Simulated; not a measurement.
# CaZnSi2O6 (C2/c): I_O, q = +1, part 2 of 2

Wanted: the geometry of I_O at charge +1 in CaZnSi2O6 (C2/c), and the states that it brings. We take a cell of 40 host atoms with 1 O taken out and 1 I put in.

Plane-wave PAW DFT, PBEsol; relaxation and single points of a defect supercell at fixed charge in a uniform background.

So far: Set-up; Relaxation, PBEsol.

## (2) Relaxation, PBEsol (continued)

Level of this step: plane-wave PAW DFT, PBEsol; relaxation of all atoms of a defect supercell at fixed charge in a uniform background; PAW set soft_1.

Relaxation path:

```
step  energy less that of the first step (eV)  largest force component (eV/Å)
   1                                   0.0000                         29.3961
   2                                 -11.4811                         10.5982
   3                                 -16.5651                          2.5147
   4                                 -18.0177                          1.5718
   5                                 -18.4931                          0.9125
   6                                 -18.7721                          0.8746
   7                                 -19.0391                          0.8930
   8                                 -19.2315                          0.4527
   9                                 -19.3304                          0.3711
  10                                 -19.3177                          0.4860
  11                                 -19.3759                          0.2498
  12                                 -19.3266                          0.5632
  13                                 -19.3805                          0.1026
  14                                 -19.3796                          0.1423
  15                                 -19.3878                          0.0254
  16                                 -19.3882                          0.0092
```

Relaxation steps 10, 12, 14 were tried and not accepted.

The atoms that moved most (Å, from the sites as typed, ahead of the random displacement, the mean shift of all atoms taken out):

```
atom      dx      dy      dz  length
 Si8  -0.061  -0.540  -1.018   1.154
 O12   0.199  -0.317  -0.422   0.564
 Ca1   0.506   0.191   0.052   0.543
 O16  -0.310  -0.208  -0.355   0.515
Si25  -0.315   0.254   0.297   0.502
 O33  -0.263   0.226   0.290   0.452
  I9   0.209   0.256  -0.240   0.409
Ca22  -0.352  -0.042   0.146   0.384
```

The relaxed structure:

```xyz
40
Lattice="4.9119 -4.4640 0.0100 4.9119 4.4640 0.0100 -2.9301 0.0000 10.1042" Properties=species:S:1:pos:R:3 pbc="T T T"
Ca    4.3208    1.9908    3.8489
Ca    4.7484   -1.8526    1.3005
Zn    3.7707   -3.5983    3.8633
Zn    4.2940    3.6618    1.2190
Si    2.5932    0.8276    1.0885
Si    6.7067    0.6898    1.4301
Si    5.9502   -0.8835    3.9684
Si    1.6844   -1.3686    2.6744
I     2.2019    0.4324    4.7928
O     5.7401   -0.0423    2.5180
O     6.3995   -0.1054    0.0124
O     2.9249   -0.4839    2.0849
O     3.0983    2.1594    1.8057
O     6.1249    2.2149    1.2451
O     5.1378   -2.1983    3.5675
O     2.0256   -2.4415    3.8191
O     0.2577   -0.6533    2.9548
O     7.5241   -0.8557    4.3931
O     8.2487    0.8122    1.8041
O     1.0306    0.7776    0.6964
Ca    2.3964    1.7997    8.9153
Ca    2.7303   -1.8318    6.4690
Zn    2.3412   -3.6363    8.9224
Zn    3.0224    3.5945    6.4091
Si    0.6979    1.0919    6.5152
Si    5.1327    0.8323    6.4965
Si    4.4099   -0.8385    8.9095
Si    0.2790   -0.7845    8.7986
O     0.6388    0.4111    9.9268
O     4.1037    0.1912    7.6311
O     5.0773   -0.0265    5.0751
O     1.1748   -0.1042    7.5717
O     1.3410    2.4693    6.9901
O     4.6587    2.3216    6.1097
O     3.7550   -2.2209    8.4746
O     0.8832   -2.1677    9.3109
O    -1.2890   -0.8100    8.4118
O     5.9402   -0.8351    9.4365
O     6.6526    0.7324    7.0209
O    -0.7705    0.9182    5.9007
```

The largest force component ends at 0.0092 eV/Å, within the tolerance of 0.02 eV/Å. The energy fell by 19.39 eV, counted from the randomly displaced start.

Neighbours of I9 at the end:

```
atom  distance (Å)
Si25         2.380
 Ca1         2.794
 Si8         2.828
Ca22         2.866
 O17         2.887
 O31         2.925
 O12         2.949
 O15         2.965
 O32         3.011
```

Among the bonds that opened: Si8–I9 1.69 to 2.83 Å.

Among the atoms that came to bonding distance: Si8–O14 1.75 Å (from 3.20).

## (3) Levels and charges at this geometry

The relaxed structure is kept and the sampling changed to a 2×2×2 shifted mesh. This run also reports how far each state near the gap is spread.

The sampling is now a 2×2×2 shifted mesh.

File qp1.point/input.yaml:

```yaml
crystal:
  checkpoint: "../qp1.relax.run"
  host: checkpoint
total_charge: 1
basis:
  ecutwfc: 420
  xc_grid: 2
hamiltonian:
  xc: pbesol
  pseudopotentials: { kind: paw, paw: { folder: soft_1 }, xc_functional: pbe }
kpoints:
  mp_grid: { grid: [2, 2, 2], shift: [0.5, 0.5, 0.5] }
scf:
  occupations: { method: fermi_dirac, width: 0.01 }
  max_iter: 80
output:
  forces: true
  eigenvalues: true
  charged_corrections:
    epsilon: [[3.28, 0.0, 0.07], [0.0, 3.29, 0.0], [0.07, 0.0, 3.34]]
    static_epsilon: [[10.93, 0.0, -0.82], [0.0, 9.57, 0.0], [-0.82, 0.0, 9.12]]
    defect_position: [0.331884, 0.370358, 0.497687]
  eigenstates: { localisation: true }
  populations: true
  band_densities: [{ bands: [v1, v1] }, { bands: [c1, c1] }]
  write_density: true
  write_potential: true
  volumetric_format: npy
checkpoint:
  read: "../qp1.relax.run"
  write: "../qp1.point.run"
  compress: false
  write_wavefunctions: false
  write_every: 100000
```

Command:

```
> dft run input.yaml --threads 4 --pin off --max-ram 15073MiB --backend cpu --events-out ev --progress --plain --runs-dir out
```

Numbers of over 12 decimals in the logs are rounded to 6 here.

The log of the run:

```text
[...]
crystal.checkpoint: the structure is that of <dir>, a `relax` run, at its step 16: its result, under pbesol at a charge of 1 e; 40 atoms read, 0 with a starting moment; crystal.structure_sha256 for this input is
[...]
Crystal: 40 atoms, lattice volume = 443.362 Å³
Basis set: ecut = 420 eV, 8653 PW (Γ), exchange–correlation on 90×90×144 points (8 copies of the dense FFT grid, shifted against one another)
Bands: 177, of which v1, the nominal top of the filled ones, is band 137 counted from 1 (136 counted from 0)
Symmetry: 1 space group operations
[...]
k-points: 4 of 8 (time reversal used)
[...]
Stability of the state it starts from, as read at its close in the unpolarized treatment: not read negative (Ritz values of 1 − χ₀K, real part plus size of imaginary part, from 1.1 to 1.4, by its mixing steps under no symmetry)
[...]
iter 1 solved again at ethr=7.81e-7 eV; its pass at ethr=3.10e-3 eV (dr2=2.14e-3 eV) is discarded
[...]
SCF iter   6: F=-45653.433012 eV  HF=-45653.433012 eV  |F-HF|=4.39e-8  |Δ(HF+E_count)|=  4.95e-10  Δρ=4.22e-6  dr2=5.74e-8  ethr=3.65e-11  ⟨swp⟩=10.5  Hψ=5641  notcnv=0
SCF 1 converged in 6 iterations: F = -45653.433012 eV  dr2 = 5.74e-8
[...]
SCF converged after 6 iterations
Free energy (F): -45653.433012 eV
[...]
Internal energy: -45653.433012 eV  (E = F + TS)
E sigma→0 (E₀):  -45653.433012 eV
Fermi energy:    10.203255 eV
[...]
--- Forces (eV/Å), atoms counted from 1 ---
  atom   1  Ca     0.00854181    -0.00043020     0.00709209
  atom   2  Ca     0.00462187    -0.00123910    -0.00095412
  [... 5 atoms left out ...]
  atom   8  Si    -0.01224455     0.00352590    -0.00454211
  atom   9  I     -0.00551222     0.02444245    -0.06848745
  [... 6 atoms left out ...]
  atom  16  O      0.04229013    -0.03040432     0.10780678
  atom  17  O     -0.00873145     0.01061971    -0.02148016
  [... 4 atoms left out ...]
  atom  22  Ca     0.02742985    -0.00342674    -0.01763017
  [... 2 atoms left out ...]
  atom  25  Si    -0.00942397     0.00266083    -0.00233489
  [... 5 atoms left out ...]
  atom  31  O     -0.00264885    -0.00481913     0.02665937
  atom  32  O     -0.00024646    -0.00839043    -0.00354813
  atom  33  O      0.00156271    -0.00223505     0.01046189
  [... 6 atoms left out ...]
  atom  40  O     -0.00652297     0.00037662     0.00722662
  max |Σ_I F_I| component: 1.11e-4 eV/Å
[...]
F Makov-Payne    = n/a  (the rows are of the electrons' constant alone; dft place-levels tells what screens the charge)
[...]
--- Band table (eV) ---
[...]
[... further k-points left out ...]
--- Löwdin populations: 40 sites ---
  site symbol       q [e]
     0     Ca      8.2700
     1     Ca      8.2446
  [... 5 atoms left out ...]
     7     Si      2.5460
     8      I     16.9447
  [... 6 atoms left out ...]
    15      O      6.9323
    16      O      6.9823
  [... 4 atoms left out ...]
    21     Ca      8.2657
  [... 2 atoms left out ...]
    24     Si      2.6786
  [... 5 atoms left out ...]
    30      O      6.7960
    31      O      6.8010
    32      O      6.9180
  [... 6 atoms left out ...]
    39      O      6.9542
  spilling = 0.012153 (of n_electrons = 274.000000)
--- Band densities, each state counted as filled ---
  window                                       electrons  max residual (eV)  cut levels
  bands: [v1, v1]                               2.000000             1.7e-9           0
  bands: [c1, c1]                               2.000000             1.7e-4           0
```

Wall time 19 s (4 threads of Arm Neoverse V2, shared host); peak memory 1.7 GiB.

The column dr2 measures how far the density is from self-consistency, as an energy; F and HF (Harris–Foulkes) agree once it is small.

Under PBEsol at a 2×2×2 shifted mesh the largest force component on this structure is 0.11 eV/Å, so it isn't at rest in these settings.

From eigenstates.tsv, first k-point; energies on the run's zero. The participation number counts the atoms that a state is spread over, of 40; bands count from 0.

```
spin  band  energy (eV)  occupation  participation  largest share on  share
both   131        7.028        2.00           17.9               O16   0.13
both   132        7.157        2.00           17.4               O36   0.11
both   133        7.236        2.00           21.4               O18   0.08
both   134        7.413        2.00           13.5               O20   0.15
both   135        7.740        2.00            5.4                I9   0.37
both   136        7.982        2.00            5.3                I9   0.40
both   137       12.712        0.00           32.3              Zn24   0.07
both   138       12.998        0.00           29.4               Zn3   0.08
both   139       13.369        0.00           12.7                I9   0.15
both   140       13.687        0.00           22.8              Ca21   0.11
both   141       13.734        0.00           15.8               Ca1   0.14
```

Under PBEsol at the first k-point of a 2×2×2 shifted mesh, the highest filled state is spread over 5 of 40 atoms, and the lowest empty one, 4.73 eV above it, is spread over 32 of 40 atoms.

Löwdin populations of the atoms near the centre, and their excess over far atoms of the same element, which can also hold differences between inequivalent host sites (the log counts sites from 0):

```
atom  distance from the centre (Å)  electrons  excess
  I9                          0.41     16.945       -
Si25                          2.17      2.679   0.228
Ca22                          2.57      8.266   0.021
 O32                          2.68      6.801  -0.112
 O17                          2.83      6.982   0.069
 Si8                          2.84      2.546   0.095
 O16                          2.88      6.932   0.019
 O40                          2.99      6.954   0.041
```

Smooth density of the highest filled band in the ac plane at fractional y = 0.370, through the centre, with atoms of Ca and Si and I and O within 0.45 Å of it.

Ten even steps from '0' (-0.02 Å⁻³) to '9' (0.25 Å⁻³), each cell a mean:
```
000000000000000000
000000000000000000
000000000000000010
000000000000000110
000000000000000010
000000110000000000
000000110000000000
000000000000000000
000000011100000000
000000111110000000
000100112110000000
001110001110000000
012357301100000000
012579411000000001
102465421000011133
101232210000114553
000111000000112111
000000111000011000
000000111000000000
000000000000000000
000000000000000000
000000000000000000
000000000000000000
000000000000000000
```
Columns run along a (6.6 Å), rows up along c (10.5 Å). Atoms in or near the plane, at fractional coordinates: Ca at (0.73, 0.13), Si at (0.20, 0.11), I at (0.32, 0.47), O at (0.41, 0.21), O at (0.87, 0.35), Si at (0.14, 0.64), O at (0.31, 0.98), O at (0.35, 0.75), O at (0.88, 0.84).

Smooth density of the lowest empty band in the ac plane at fractional y = 0.370, through the centre, with atoms of Ca and Si and I and O within 0.45 Å of it.

Values in units of 1e-2 Å⁻³, 13 rows by 16 columns, each cell a mean:
```
0.2 0.2 0.1 0.2 1.8 2.1 0.4 0.1 0.3 0.3 0.3 0.4 0.4 0.3 0.2 0.2
0.1 0.2 0.2 0.1 0.0 0.0 0.1 0.2 0.4 0.4 0.4 0.4 0.2 1.0 2.7 1.5
0.4 1.0 1.1 0.4 0.4 1.4 0.4 0.2 0.4 0.5 0.5 0.3 0.2 1.1 2.3 0.9
2.5 4.0 3.2 0.9 0.8 1.9 0.4 0.2 0.2 0.2 0.3 0.3 0.2 0.3 0.5 1.1
2.4 2.1 1.2 0.7 0.4 0.1 0.1 0.2 0.3 0.6 0.4 0.8 1.1 1.0 1.1 1.5
1.0 1.1 1.1 0.8 0.4 0.4 0.5 0.5 0.3 0.2 0.4 1.2 1.3 1.0 0.8 0.8
0.3 0.2 0.3 0.7 0.7 0.4 0.3 0.3 0.2 0.3 0.5 0.7 0.6 0.5 0.4 0.3
0.1 0.1 0.3 0.7 0.4 0.3 0.3 0.4 0.4 0.4 0.3 0.2 0.2 0.8 1.6 0.6
0.1 0.0 0.1 0.1 0.1 0.1 0.2 0.3 0.2 0.2 0.2 0.1 0.3 2.0 2.6 0.6
0.2 0.3 0.3 0.3 0.1 0.1 0.4 0.2 0.1 0.1 0.1 0.0 0.0 0.1 0.2 0.2
0.4 0.6 0.7 0.6 0.2 0.2 0.5 0.2 0.0 0.0 0.1 0.4 0.2 0.2 0.3 0.4
0.4 0.5 0.4 0.2 0.1 0.1 0.1 0.1 0.1 0.1 0.2 0.4 0.2 0.3 0.4 0.4
0.3 0.4 0.3 0.1 0.7 1.3 0.4 0.1 0.2 0.2 0.2 0.2 0.3 0.4 0.4 0.3
```
Columns run along a (6.6 Å), rows up along c (10.5 Å). Atoms in or near the plane, at fractional coordinates: Ca at (0.73, 0.13), Si at (0.20, 0.11), I at (0.32, 0.47), O at (0.41, 0.21), O at (0.87, 0.35), Si at (0.14, 0.64), O at (0.31, 0.98), O at (0.35, 0.75), O at (0.88, 0.84).

Electrostatic potential energy in the ac plane at fractional y = 0.370, through the centre, with atoms of Ca and Si and I and O within 0.45 Å of it. With pseudopotentials it is smooth inside the atoms' cores, unlike the true potential.

Values in eV, 13 rows by 16 columns, each cell a mean:
```
 13  12  11   2 -22 -25  -7   9  11  12  12  12  13  13  13  13
 12  14  13  11   8   5   6   8  11  13  13  13   9  -9 -20  -9
 13  12  11  10   3 -13 -14   4  12  12  11  11   5 -16 -19  -2
  8  -3 -11  -9 -13 -23 -14   6  10   6   1   0   4   9  12  12
 -7 -24 -12 -24  -9   6  10  10   6  -3 -16 -14  -1   8  10   8
  2 -11 -12  -7  -5  -8  -5   4   7   5   3   4   8  11  12  10
 12  10   5 -17 -21 -12 -25 -14   8  11  12  12  13  13  13  13
 13  12   6 -15 -22 -20 -17   2  11  13  14  14  12   1  -6   2
 13  14  12  10   7   8  10  12  13  14  14  13   2 -25 -27  -8
 14  13  12  11  11   7  -4  -3  10  12  11   9   8   5   8  13
 12   8  -2 -11  -9  -8 -16  -7   9   7  -5 -19 -20  -7   6  11
  8  -7 -23 -12 -24  -8   7  11   9   2 -18 -29 -24  -6   7  11
 10   2 -10 -13 -17 -16  -3  11  11   8   5   3   6   9  12  12
```
Columns run along a (6.6 Å; values clipped at the 3rd and 97th percentile), rows up along c (10.5 Å). Atoms in or near the plane, at fractional coordinates: Ca at (0.73, 0.13), Si at (0.20, 0.11), I at (0.32, 0.47), O at (0.41, 0.21), O at (0.87, 0.35), Si at (0.14, 0.64), O at (0.31, 0.98), O at (0.35, 0.75), O at (0.88, 0.84).

## (4) A series in cutoff

File qp1.s0/input.yaml:

```yaml
crystal:
  checkpoint: "../qp1.relax.run"
  host: checkpoint
total_charge: 1
basis:
  ecutwfc: 250
  xc_grid: 2
hamiltonian:
  xc: pbesol
  pseudopotentials: { kind: paw, paw: { folder: soft_1 }, xc_functional: pbe }
kpoints:
  mp_grid: { grid: [2, 2, 2], shift: [0.5, 0.5, 0.5] }
scf:
  occupations: { method: fermi_dirac, width: 0.01 }
  max_iter: 80
output:
  forces: true
  eigenvalues: true
  charged_corrections:
    epsilon: [[3.28, 0.0, 0.07], [0.0, 3.29, 0.0], [0.07, 0.0, 3.34]]
    static_epsilon: [[10.93, 0.0, -0.82], [0.0, 9.57, 0.0], [-0.82, 0.0, 9.12]]
    defect_position: [0.331884, 0.370358, 0.497687]
checkpoint:
  write: "../qp1.s0.run"
  compress: false
  write_wavefunctions: false
  write_every: 100000
```

Single points on the same structure, on Arm Neoverse V2, shared host:

```
setting  threads  energy less the last (eV)  largest force (eV/Å)  SCF cycles  time  peak memory (GiB)
    250        4                    38.3726                 0.359          12  10 s               0.96
    300        4                     8.2801                 0.088          12  14 s                1.2
    460        4                     0.0594                 0.106          13  24 s                1.9
    520        4                     0.0347                 0.106          13  28 s                2.1
    600        4                     0.0146                 0.105          13  35 s                2.5
    800        4                     0.0000                 0.104          13  50 s                3.6
```

## (5) What came out

| Item | Value |
| --- | --- |
| charge | +1 |
| total moment | none, the run has no spin polarisation |
| energy gained in the first finished relaxation of this state as set up | 19.39 eV, from the randomly displaced start |
| largest displacement from the ideal sites | 1.15 Å |
| neighbours of I9 | Si 2.38, Ca 2.79, Si 2.83, Ca 2.87, O 2.89, O 2.93, O 2.95, O 2.96 Å |
| move of I9 off its site | 0.41 Å |
| highest filled state at the first k-point | spread over 5 of 40 atoms |
| lowest empty state at the first k-point | 4.73 eV above it, spread over 32 of 40 atoms |

**Reading.** At charge +1 the cell relaxes by 19.39 eV from its start (a figure that depends in part on that start) in its first finished relaxation; after the last one (PBEsol) atoms stand up to 1.15 Å from the ideal sites; at the first k-point the highest filled state is spread over 5 of 40 atoms and the lowest empty one lies 4.73 eV above it. The energy fell by 19.388 eV from the randomly displaced start; against the sites as typed, Si8 ends farthest off, by 1.15 Å, once the mean shift is taken out. Limits: the images are only 6.6 Å apart; PBEsol makes the gap too small and tends to spread out bound carriers; spin–orbit coupling, which can matter with heavy atoms, is left out; force components of up to 0.11 eV/Å remain in a run at the final settings.

[Logs are printed without paths, hosts, clocks, repeated set-up lines and the standing remarks that a program may print on its own settings, such as how far it seeks lower states.]

[Hosts, paths, dates, database ids (printed as entryN), source tags and the programs' standing remarks are cut or masked in the printed files.]

[A defect's name tells the site on which it was built; relaxed atoms can leave that site.]

[For some hosts the program warned that the k-mesh of the response run may be too coarse for force constants and the static dielectric constant; such warnings are not shown here.]
